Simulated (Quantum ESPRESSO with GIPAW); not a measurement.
# Assigning the 17O lines of Sb2O3

The values are calculated: DFT, PBEsol, plane-wave PAW (pslibrary 1.0.0 recipes), scalar-relativistic, GIPAW shieldings (Quantum ESPRESSO with GIPAW, a patched development version). Shieldings are without the macroscopic shape term, which is common to all sites.

```xyz
10
Lattice="3.3543 0.0000 0.0000 0.0000 13.2730 0.0000 0.0000 0.0000 4.0292" Properties=species:S:1:pos:R:3 pbc="T T T"
Sb    1.6772    8.4491    2.6760
Sb    0.0000   11.4603    1.3532
Sb    0.0000    1.8127    1.3532
Sb    1.6772    4.8238    2.6760
O     0.0000    4.2893    1.5858
O     1.6772    2.3472    2.4434
O     1.6772    6.6365    1.8283
O     0.0000    0.0000    2.2009
O     1.6772   10.9258    2.4434
O     0.0000    8.9837    1.5858
```

The cell is a computed entry of the Materials Project; it need not be the form that is stable at ambient conditions. The coordinates shown are those after relaxation (atoms relaxed).

The O sites:

| site | atom no. | atoms in cell | site symmetry | surroundings | bonds (Å) |
| --- | --- | --- | --- | --- | --- |
| O(1) | 5 | 4 | m | bound to Sb2 | 2.071 |
| O(2) | 7 | 2 | mm2 | bound to Sb2 | 2.001 |

The lines, in order of position:

```csv
line,σ_iso (ppm),relative area,span (ppm),skew
A,-56.3,1,107.2,-0.57
B,-97.4,2,132.7,0.42
```

**Question.** Which site gives which line?

A: A is O(2) (bound to Sb2); B is O(1) (bound to Sb2). The areas settle A and B, whose multiplicities are unique.

Wall times in the study that this comes from, which may hold more runs than are used here (PBEsol, Sb2O3, 10 atoms, k-mesh 10×3×9, cutoff 55 Ry), all on 4 MPI ranks of Arm Neoverse V2, shared host:

| program | run | wall time |
| --- | --- | --- |
| Quantum ESPRESSO's pw.x | SCF | 8.5 min |
| Quantum ESPRESSO's gipaw.x | NMR shieldings | 43 min |

Each time is that of one step. Some steps read the files of earlier runs, which need not all be listed here.

[Banner, clock, file and message-heading lines were taken out of the pw.x and gipaw.x logs.]

[Logs are printed without paths, hosts, clocks, repeated set-up lines and the standing remarks that a program may print on its own settings, such as how far it seeks lower states.]

[Hosts, paths, dates, database ids (printed as entryN), source tags and the programs' standing remarks are cut or masked in the printed files.]

[This study's Quantum ESPRESSO runs used a patched development version (8.0dev).]
